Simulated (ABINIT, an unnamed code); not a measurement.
# A GW chain in ABINIT: TePb (Fm-3m), part 2 of 3

Aim: the G0W0 gap of TePb (Fm-3m) on LDA, step by step.

ABINIT 10.8.3; LDA and many-body steps on it, plane waves. Known limits of the many-body steps: not at the basis limit; exchange with frozen shells missing; mesh may overstate the screening; no spin-orbit coupling; coarse k mesh.

So far. Step 2 (Ground state): The gap is direct, at (0.500, 0.000, 0.000).

## Step 3: Bands along the symmetry lines

Level of this step: DFT, LDA, plane waves, norm-conserving pseudopotentials (ABINIT).

The cheap functional maps the bands first; the places of the edges decide which points the dearer methods must see.

The input, run.abi:

```
acell 3*1.0 Angstrom
rprim 
  -0.000000000000 3.231000000000 3.231000000000
  3.231000000000 0.000000000000 3.231000000000
  3.231000000000 3.231000000000 0.000000000000
ntypat 2
znucl 52 82
natom 2
typat 1 2
xred 
  0.500000000000 0.500000000000 0.500000000000
  0.000000000000 -0.000000000000 -0.000000000000
pp_dirpath "pseudos"
pseudos "Te.upf, Pb.upf"
ecut 34
iscf -2
irdden 1
kptopt 0
nkpt 50
kpt 
  0.00000000 0.00000000 0.00000000
  0.06250000 0.00000000 0.06250000
  0.12500000 0.00000000 0.12500000
  0.18750000 0.00000000 0.18750000
  0.25000000 0.00000000 0.25000000
  0.31250000 0.00000000 0.31250000
  0.37500000 0.00000000 0.37500000
  0.43750000 0.00000000 0.43750000
  0.50000000 0.00000000 0.50000000
  0.51562500 0.03125000 0.51562500
  0.53125000 0.06250000 0.53125000
  0.54687500 0.09375000 0.54687500
  0.56250000 0.12500000 0.56250000
  0.57812500 0.15625000 0.57812500
  0.59375000 0.18750000 0.59375000
  0.60937500 0.21875000 0.60937500
  0.62500000 0.25000000 0.62500000
  0.37500000 0.37500000 0.75000000
  0.32812500 0.32812500 0.65625000
  0.28125000 0.28125000 0.56250000
  0.23437500 0.23437500 0.46875000
  0.18750000 0.18750000 0.37500000
  0.14062500 0.14062500 0.28125000
  0.09375000 0.09375000 0.18750000
  0.04687500 0.04687500 0.09375000
  0.00000000 0.00000000 0.00000000
  0.06250000 0.06250000 0.06250000
  0.12500000 0.12500000 0.12500000
  0.18750000 0.18750000 0.18750000
  0.25000000 0.25000000 0.25000000
  0.31250000 0.31250000 0.31250000
  0.37500000 0.37500000 0.37500000
  0.43750000 0.43750000 0.43750000
  0.50000000 0.50000000 0.50000000
  0.50000000 0.46875000 0.53125000
  0.50000000 0.43750000 0.56250000
  0.50000000 0.40625000 0.59375000
  0.50000000 0.37500000 0.62500000
  0.50000000 0.34375000 0.65625000
  0.50000000 0.31250000 0.68750000
  0.50000000 0.28125000 0.71875000
  0.50000000 0.25000000 0.75000000
  0.50000000 0.21875000 0.71875000
  0.50000000 0.18750000 0.68750000
  0.50000000 0.15625000 0.65625000
  0.50000000 0.12500000 0.62500000
  0.50000000 0.09375000 0.59375000
  0.50000000 0.06250000 0.56250000
  0.50000000 0.03125000 0.53125000
  0.50000000 0.00000000 0.50000000
istwfk *1
nband 22
nbdbuf 2
tolwfr 1e-08
nstep 40
prtwf 0
prtvol 0
indata_prefix "in"
outdata_prefix "out"
tmpdata_prefix "tmp"
```

Run with:

```console
OMP_NUM_THREADS=1 mpirun -n 4 abinit run.abi > log
```

Numbers of over 12 decimals in the logs are rounded to 6 here.

What it wrote:

```text
.Version 10.8.3 of ABINIT. v10.8.2 released Aug 2026.

 Symmetries : space group Fm -3 m (#225); Bravais cF (face-center cubic)
[... echo of the input left out ...]
== DATASET  1 ==================================================================
-   mpi_nproc: 4, omp_nthreads: 1 (-1 if OMP is not activated)

--- !DatasetInfo
iteration_state: {dtset: 1, }
dimensions: {natom: 2, nkpt: 50, mband: 22, nsppol: 1, nspinor: 1, nspden: 1, mpw: 4338, }
cutoff_energies: {ecut:  34.0, pawecutdg:  -1.0, }
electrons: {nelect:   3.00000000E+01, charge:   0.00000000E+00, occopt:   1.00000000E+00, tsmear:   1.00000000E-02, }

 Real(R)+Recip(G) space primitive vectors, cartesian coordinates (Bohr,Bohr^-1):
 R(1)=  0.0000000  6.1057051  6.1057051  G(1)= -0.0818906  0.0818906  0.0818906
 R(2)=  6.1057051  0.0000000  6.1057051  G(2)=  0.0818906 -0.0818906  0.0818906
 R(3)=  6.1057051  6.1057051  0.0000000  G(3)=  0.0818906  0.0818906 -0.0818906
 Unit cell volume ucvol=  4.5523692E+02 bohr^3
 Angles (23,13,12)=  6.00000000E+01  6.00000000E+01  6.00000000E+01 degrees

 getcut: wavevector=  0.0000  0.0000  0.0000  ngfft=  48  48  48
         ecut(hartree)=     34.000   => boxcut(ratio)=   2.11780

--- Pseudopotential description ------------------------------------------------
- Te Generated using ONCVPSP code by D. R. Hamann
- 52.00000  16.00000  180309                  znucl, zion, pspdat
12 -1012 2 -1 1278                            pspcod,pspxc,lmax,lloc,mmax
     nproj     2     2     2
  pspatm : epsatm=   36.15519577
         --- l  ekb(1:nproj) -->
             0    6.378114    0.800275
             1    5.754725    1.077586
             2   -5.964186   -1.845108
 pspatm: atomic psp has been read  and splines computed

- Pb Generated using ONCVPSP code by D. R. Hamann
- 82.00000  14.00000  180309                  znucl, zion, pspdat
12 -1012 2 -1 1638                            pspcod,pspxc,lmax,lloc,mmax
     nproj     2     2     2
  pspatm : epsatm=   44.14136491
         --- l  ekb(1:nproj) -->
[...]
pspatm: atomic psp has been read  and splines computed

--------------------------------------------------------------------------------

================================================================================
 prteigrs : about to open file out_EIG
 Non-SCF case, kpt    1 (  0.00000  0.00000  0.00000), residuals and eigenvalues=
  1.97E-09  5.12E-09  9.94E-10  1.59E-09  2.32E-09  5.50E-09  6.88E-09  1.59E-09
  3.31E-09  8.23E-09  2.89E-09  5.68E-09  2.83E-09  5.08E-09  7.38E-09  4.76E-09
  4.14E-09  9.30E-09  8.78E-09  4.75E-09  5.66E-09  5.07E-05
 -1.1828E+00 -1.1828E+00 -1.1826E+00 -1.1826E+00 -1.1826E+00 -4.6734E-01
 -4.6734E-01 -4.6689E-01 -4.6689E-01 -4.6689E-01 -3.0080E-01 -6.8403E-02
[...]
3.5823E-01  3.5823E-01  3.5823E-01  4.1666E-01
 Non-SCF case, kpt    2 (  0.06250  0.00000  0.06250), residuals and eigenvalues=
  8.61E-09  8.59E-09  2.48E-09  3.98E-09  7.27E-09  3.08E-09  8.02E-09  2.43E-09
[...]
3.4703E-01  3.6634E-01  3.6634E-01  4.2685E-01
 Non-SCF case, kpt    3 (  0.12500  0.00000  0.12500), residuals and eigenvalues=
[...]
3.2741E-01  3.8809E-01  3.8809E-01  4.3287E-01
[...]
Non-SCF case, kpt   49 (  0.50000  0.03125  0.53125), residuals and eigenvalues=
[...]
Non-SCF case, kpt   50 (  0.50000  0.00000  0.50000), residuals and eigenvalues=
[...]
--- !ResultsGS
iteration_state: {dtset: 1, }
comment   : Summary of ground state results
lattice_vectors:
- [ -0.0000000,   6.1057051,   6.1057051, ]
- [  6.1057051,   0.0000000,   6.1057051, ]
- [  6.1057051,   6.1057051,   0.0000000, ]
lattice_lengths: [   8.63477,    8.63477,    8.63477, ]
lattice_angles: [ 60.000,  60.000,  60.000, ] # degrees, (23, 13, 12)
lattice_volume:   4.5523692E+02
convergence: {deltae:  0.000E+00, res2:  0.000E+00, residm:  9.976E-09, diffor:  0.000E+00, }
etotal    :  -1.74919342E+02
entropy   :   0.00000000E+00
fermie    :   1.42413081E-01
cartesian_stress_tensor: null
pressure_GPa: null
xred      :
- [  5.0000E-01,   5.0000E-01,   5.0000E-01, Te]
- [  0.0000E+00,   0.0000E+00,   0.0000E+00, Pb]
cartesian_forces: null
force_length_stats: {min: null, max: null, mean: null, }

 Integrated electronic density in atomic spheres:
 ------------------------------------------------
 Atom  Sphere_radius  Integrated_density
[...]
================================================================================

 ----iterations are completed or convergence reached----

 Mean square residual over all n,k,spin=   51.139E-10; max=  99.761E-10
 reduced coordinates (array xred) for    2 atoms
       0.500000000000      0.500000000000      0.500000000000
       0.000000000000      0.000000000000      0.000000000000

 cartesian coordinates (angstrom) at end:
    1      3.231000     3.231000     3.231000
    2      0.000000     0.000000     0.000000
 length scales=  1.889726125908  1.889726125908  1.889726125908 bohr
              =  1.000000000000  1.000000000000  1.000000000000 angstroms
 prteigrs : about to open file out_EIG
 Eigenvalues (hartree) for nkpt=  50  k points:
 kpt#   1, nband= 22, wtk=  1.00000, kpt=  0.0000  0.0000  0.0000 (reduced coord)
[...]
kpt#   2, nband= 22, wtk=  1.00000, kpt=  0.0625  0.0000  0.0625 (reduced coord)
[...]
kpt#   3, nband= 22, wtk=  1.00000, kpt=  0.1250  0.0000  0.1250 (reduced coord)
[...]
kpt#  49, nband= 22, wtk=  1.00000, kpt=  0.5000  0.0313  0.5313 (reduced coord)
[...]
0.33571    0.34218    0.38449    0.52708    0.54162    0.54879
 kpt#  50, nband= 22, wtk=  1.00000, kpt=  0.5000  0.0000  0.5000 (reduced coord)
  -1.18284   -1.18282   -1.18262   -1.18259   -1.18259   -0.46975   -0.46726   -0.46692
  -0.46592   -0.46592   -0.23939   -0.12925   -0.02222    0.04063    0.04063    0.26425
   0.34148    0.34148    0.38546    0.52406    0.54506    0.55316

== END DATASET(S) ==============================================================
================================================================================

 -outvars: echo values of variables after computation  --------
            nband          22
             nkpt          50
          spgroup         225
 [... the other variables as echoed above ...]

 Calculation completed.
```

Numbers from this step:

```
gap                        : 0.6555 eV
k of the valence top       : 0.5, 0.5, 0.5
k of the conduction bottom : 0.5, 0.5, 0.5
least direct gap           : 0.6555 eV
```

The gap is 0.656 eV, as in the run before at this level.

The electronic bands at the labelled points (eV, zero at the top of the highest filled band):

| point | band 12 | band 13 | band 14 | band 15 | band 16 | band 17 | band 18 | band 19 |
| --- | --- | --- | --- | --- | --- | --- | --- | --- |
| Γ | -5.74 | -1.31 | -1.31 | -1.31 | 4.03 | 4.03 | 4.03 | 5.87 |
| halfway | -6.95 | -2.12 | -2.12 | -1.39 | 2.54 | 4.09 | 4.46 | 4.46 |
| X | -7.39 | -4.48 | -2.77 | -2.77 | 3.32 | 5.42 | 5.42 | 6.61 |
| halfway | -7.61 | -4.38 | -2.64 | -2.57 | 3.62 | 4.87 | 5.00 | 6.41 |
| U | -8.04 | -4.10 | -2.27 | -2.07 | 3.54 | 3.75 | 5.14 | 5.89 |
| jump to K | -8.04 | -4.10 | -2.27 | -2.07 | 3.54 | 3.75 | 5.14 | 5.89 |
| halfway | -7.40 | -2.43 | -0.70 | -0.12 | 1.26 | 1.60 | 4.22 | 6.14 |
| Γ | -5.74 | -1.31 | -1.31 | -1.31 | 4.03 | 4.03 | 4.03 | 5.87 |
| halfway | -7.10 | -1.14 | -1.14 | -0.66 | 2.07 | 2.42 | 2.42 | 5.99 |
| L | -8.65 | -0.84 | -0.84 | 0.00 | 0.66 | 1.24 | 1.24 | 8.37 |
| halfway | -8.40 | -2.75 | -2.55 | -0.43 | 1.28 | 3.53 | 3.99 | 6.89 |
| W | -8.07 | -3.76 | -3.76 | -0.32 | 1.61 | 5.22 | 5.22 | 6.83 |
| halfway | -7.75 | -4.29 | -3.11 | -1.83 | 3.63 | 3.94 | 5.73 | 6.22 |
| X | -7.39 | -4.48 | -2.77 | -2.77 | 3.32 | 5.42 | 5.42 | 6.61 |

The electronic bands as a text plot (rows in eV, shown from -8.0 to 5.9 only):

```
    5.6 |++        +++     +     +++++++++++               ++++++
    5.0 |  ++   +++   +++++ ++                          ++++   ++
    4.4 |    +++        +     +++                      +    + +
    3.8 |++++ ++++     ++++      ++++++++             +      ++
    3.3 | +       +++++   +              ++          ++        ++
    2.7 |     ++           +       ++      ++        +
    2.1 |  ++               ++   ++         +++     +      ++
    1.5 |    +                +++            ++++ ++  +++++
    1.0 |                                      +++++++
    0.4 |                                        +
   -0.2 |    *                *****          **************
   -0.8 | ***               *********      *********       **
   -1.4 |**** **           ***     **********     ***
   -1.9 |    ***         ***     **                 **       **
   -2.5 |       ***********     *                    **        **
   -3.1 |                   ****                       *     ***
   -3.7 |         *        *                            *****
   -4.2 |          ********                                 *****
   -4.8 |
   -5.4 |
   -6.0 |****                        ******
   -6.6 |    *                     **      *
   -7.1 |     ********          ***         *                   *
   -7.7 |             ****    **             **             ****
         Γ           X  U|K            Γ         L        W     X
```

## Step 4: Empty states on the mesh, 4×4×4 mesh, 132 bands

The sums over transitions need many empty states on a uniform mesh; this step solves for them.

The input, run.abi:

```
acell 3*1.0 Angstrom
rprim 
  -0.000000000000 3.231000000000 3.231000000000
  3.231000000000 0.000000000000 3.231000000000
  3.231000000000 3.231000000000 0.000000000000
ntypat 2
znucl 52 82
natom 2
typat 1 2
xred 
  0.500000000000 0.500000000000 0.500000000000
  0.000000000000 -0.000000000000 -0.000000000000
pp_dirpath "pseudos"
pseudos "Te.upf, Pb.upf"
ecut 34
ngkpt 4 4 4
nshiftk 1
shiftk 0 0 0
kptopt 1
chksymbreak 0
irdden 1
istwfk *1
nband 132
prtvol 0
optdriver 6
gwr_task "HDIAGO"
paral_kgb 0
occopt 1
indata_prefix "in"
outdata_prefix "out"
tmpdata_prefix "tmp"
```

What it wrote:

```text
[banner, memory and clock lines left out]
.Version 10.8.3 of ABINIT. v10.8.2 released Aug 2026.

 Symmetries : space group Fm -3 m (#225); Bravais cF (face-center cubic)
[... echo of the input left out ...]
== DATASET  1 ==================================================================
-   mpi_nproc: 4, omp_nthreads: 1 (-1 if OMP is not activated)

--- !DatasetInfo
iteration_state: {dtset: 1, }
dimensions: {natom: 2, nkpt: 8, mband: 132, nsppol: 1, nspinor: 1, nspden: 1, mpw: 4338, }
cutoff_energies: {ecut:  34.0, pawecutdg:  -1.0, }
electrons: {nelect:   3.00000000E+01, charge:   0.00000000E+00, occopt:   1.00000000E+00, tsmear:   1.00000000E-02, }

.Using double precision arithmetic; gwpc =  8

- Reading GS density from: in_DEN

--- Pseudopotential description ------------------------------------------------
- Te Generated using ONCVPSP code by D. R. Hamann
- 52.00000  16.00000  180309                  znucl, zion, pspdat
12 -1012 2 -1 1278                            pspcod,pspxc,lmax,lloc,mmax
     nproj     2     2     2
  pspatm : epsatm=   36.15519577
         --- l  ekb(1:nproj) -->
             0    6.378114    0.800275
             1    5.754725    1.077586
             2   -5.964186   -1.845108
 pspatm: atomic psp has been read  and splines computed

- Pb Generated using ONCVPSP code by D. R. Hamann
- 82.00000  14.00000  180309                  znucl, zion, pspdat
12 -1012 2 -1 1638                            pspcod,pspxc,lmax,lloc,mmax
     nproj     2     2     2
  pspatm : epsatm=   44.14136491
         --- l  ekb(1:nproj) -->
             0    6.261251    1.210156
             1    4.271695    0.573698
             2   -3.250355   -0.847110
 pspatm: atomic psp has been read  and splines computed

   2.40889682E+03                                ecore*ucvol(ha*bohr**3)

 Total charge density [el/Bohr^3]
)     Maximum=    1.5774E+00  at reduced coord.    0.4792    0.5208    0.5833
)     Minimum=    9.5601E-05  at reduced coord.    0.5000    0.5000    0.5000
   Integrated=    3.0000E+01

 === KS gaps after direct diagonalization ===
 Direct band gap semiconductor
 Fundamental gap:     0.655 (eV)
   VBM:     3.875 (eV) at k: [ 5.0000E-01,  0.0000E+00,  0.0000E+00]
   CBM:     4.531 (eV) at k: [ 5.0000E-01,  0.0000E+00,  0.0000E+00]
 Direct gap:         0.655 (eV) at k: [ 5.0000E-01,  0.0000E+00,  0.0000E+00]

== END DATASET(S) ==============================================================

 -outvars: echo values of variables after computation  --------
           etotal      0.0000000000E+00
            nband         132
             nkpt           8
          spgroup         225
 [... the other variables as echoed above ...]

 Calculation completed.
```

Numbers from this step:

- gap: 0.6554 eV
- k of the valence top: 0.5, 0, 0
- k of the conduction bottom: 0.5, 0, 0
- least direct gap: 0.6554 eV
- k points computed: 8
- lowest point of the top converged band, above the valence top: 71.5173 eV

On this mesh the gap is 0.655 eV.

## Step 5: Screening, 4×4×4 mesh, 124 bands, screening to 176.9 eV

The RPA dielectric matrix is built and inverted for each q.

This step: RPA screening on LDA, plane waves, norm-conserving pseudopotentials.

run.abi: that of step 4 with these lines changed.

```diff
@@ -20,10 +20,11 @@
 chksymbreak 0
-irdden 1
 istwfk *1
-nband 132
-prtvol 0
-optdriver 6
-gwr_task "HDIAGO"
-paral_kgb 0
 occopt 1
+irdwfk 1
+optdriver 3
+nband 124
+ecuteps 6.5
+inclvkb 2
+awtr 1
+symchi 1
 indata_prefix "in"
```

What it wrote:

```text
.Version 10.8.3 of ABINIT. v10.8.2 released Aug 2026.

 Symmetries : space group Fm -3 m (#225); Bravais cF (face-center cubic)
[... echo of the input left out ...]
== DATASET  1 ==================================================================
-   mpi_nproc: 4, omp_nthreads: 1 (-1 if OMP is not activated)

--- !DatasetInfo
iteration_state: {dtset: 1, }
dimensions: {natom: 2, nkpt: 8, mband: 124, nsppol: 1, nspinor: 1, nspden: 1, mpw: 4338, }
cutoff_energies: {ecut:  34.0, pawecutdg:  -1.0, }
electrons: {nelect:   3.00000000E+01, charge:   0.00000000E+00, occopt:   1.00000000E+00, tsmear:   1.00000000E-02, }

 SCREENING: Calculation of the susceptibility and dielectric matrices

 Based on a program developped by R.W. Godby, V. Olevano, G. Onida, and L. Reining.
 Incorporated in ABINIT by V. Olevano, G.-M. Rignanese, and M. Torrent.
.Using double precision arithmetic ; gwpc =  8

[... cell and pseudopotentials left out ...]
--------------------------------------------------------------------------------

 ==== K-mesh for the wavefunctions ====
 Number of points in the irreducible wedge :     8
[... list of points left out ...]
 Together with 48 symmetry operations and time-reversal symmetry
 yields    64 points in the full Brillouin Zone.

 ==== Q-mesh for the screening function ====
 Number of points in the irreducible wedge :     8
[... list of points left out ...]
 Together with 48 symmetry operations and time-reversal symmetry
 yields    64 points in the full Brillouin Zone.

 setmesh: FFT mesh size selected  =    36x   36x   36
          total number of points  =        46656

 vcoul_init : cutoff-mode = AUXILIARY_FUNCTION
 q-points for optical limit:   1
     1)      0.000010    0.000020    0.000030

- screening: taking advantage of time-reversal symmetry
- Maximum band index for partially occupied states nbvw = 15
- Remaining bands to be divided among processors   nbcw = 109
- Number of bands treated by each node ~27

 Number of electrons calculated from density =   30.0000; Expected =   30.0000
 average of density, n =  0.065900
 r_s =    1.5358
 omega_plasma =   24.7627 [eV]

 calculating chi0 at frequencies [eV] :
  1    0.000000E+00    0.000000E+00
  2    0.000000E+00    2.476267E+01

--------------------------------------------------------------------------------
  q-point number  1        q = ( 0.000000, 0.000000, 0.000000) [r.l.u.]
--------------------------------------------------------------------------------
[... chi0 elements left out ...]
 For q-point:  0.000010 0.000020 0.000030
  dielectric constant =  43.8577
  dielectric constant without local fields =  47.1901

  Average fulfillment of the sum rule on Im[epsilon] for q-point    1 :     87.46  [%]
[... wings left out ...]
  q-point number  2        q = ( 0.250000, 0.000000, 0.000000) [r.l.u.]
--------------------------------------------------------------------------------
[... chi0 elements left out ...]
  Average fulfillment of the sum rule on Im[epsilon] for q-point    2 :    114.59  [%]

 [... 6 further q-points ...]
```

This step gave:

```yaml
eps_infinity_with_local_fields_on_this_mesh_along_the_program_s_q_direction: 43.86
the_same_without_local_fields: 47.19
plasma_frequency: 24.76 eV
plane_waves_in_the_screening_matrix: 339
```

Local fields lower ε∞ by 7 %.

[end of part 2 of 3]

[Paths, hosts, dates, memory and timing lines, banners, echoed tables and standing remarks are left out of the program output.]

[Logs are printed without paths, hosts, clocks, repeated set-up lines and the standing remarks that a program may print on its own settings, such as how far it seeks lower states.]

[Runs of the session that timed out or met a known fault of the program may be left out.]

[Hosts, paths, dates, database ids (printed as entryN), source tags and the programs' standing remarks are cut or masked in the printed files.]

[G0W0 gaps are taken among the corrected bands and points alone; a level outside them can change the order at an edge.]

[Where the unnamed code stands beside ABINIT at settings called matched, ABINIT's density can come from a denser mesh and the files from another edition; pairs whose starting gaps differed by over 0.03 eV were left out, so agreement reads better than it is.]
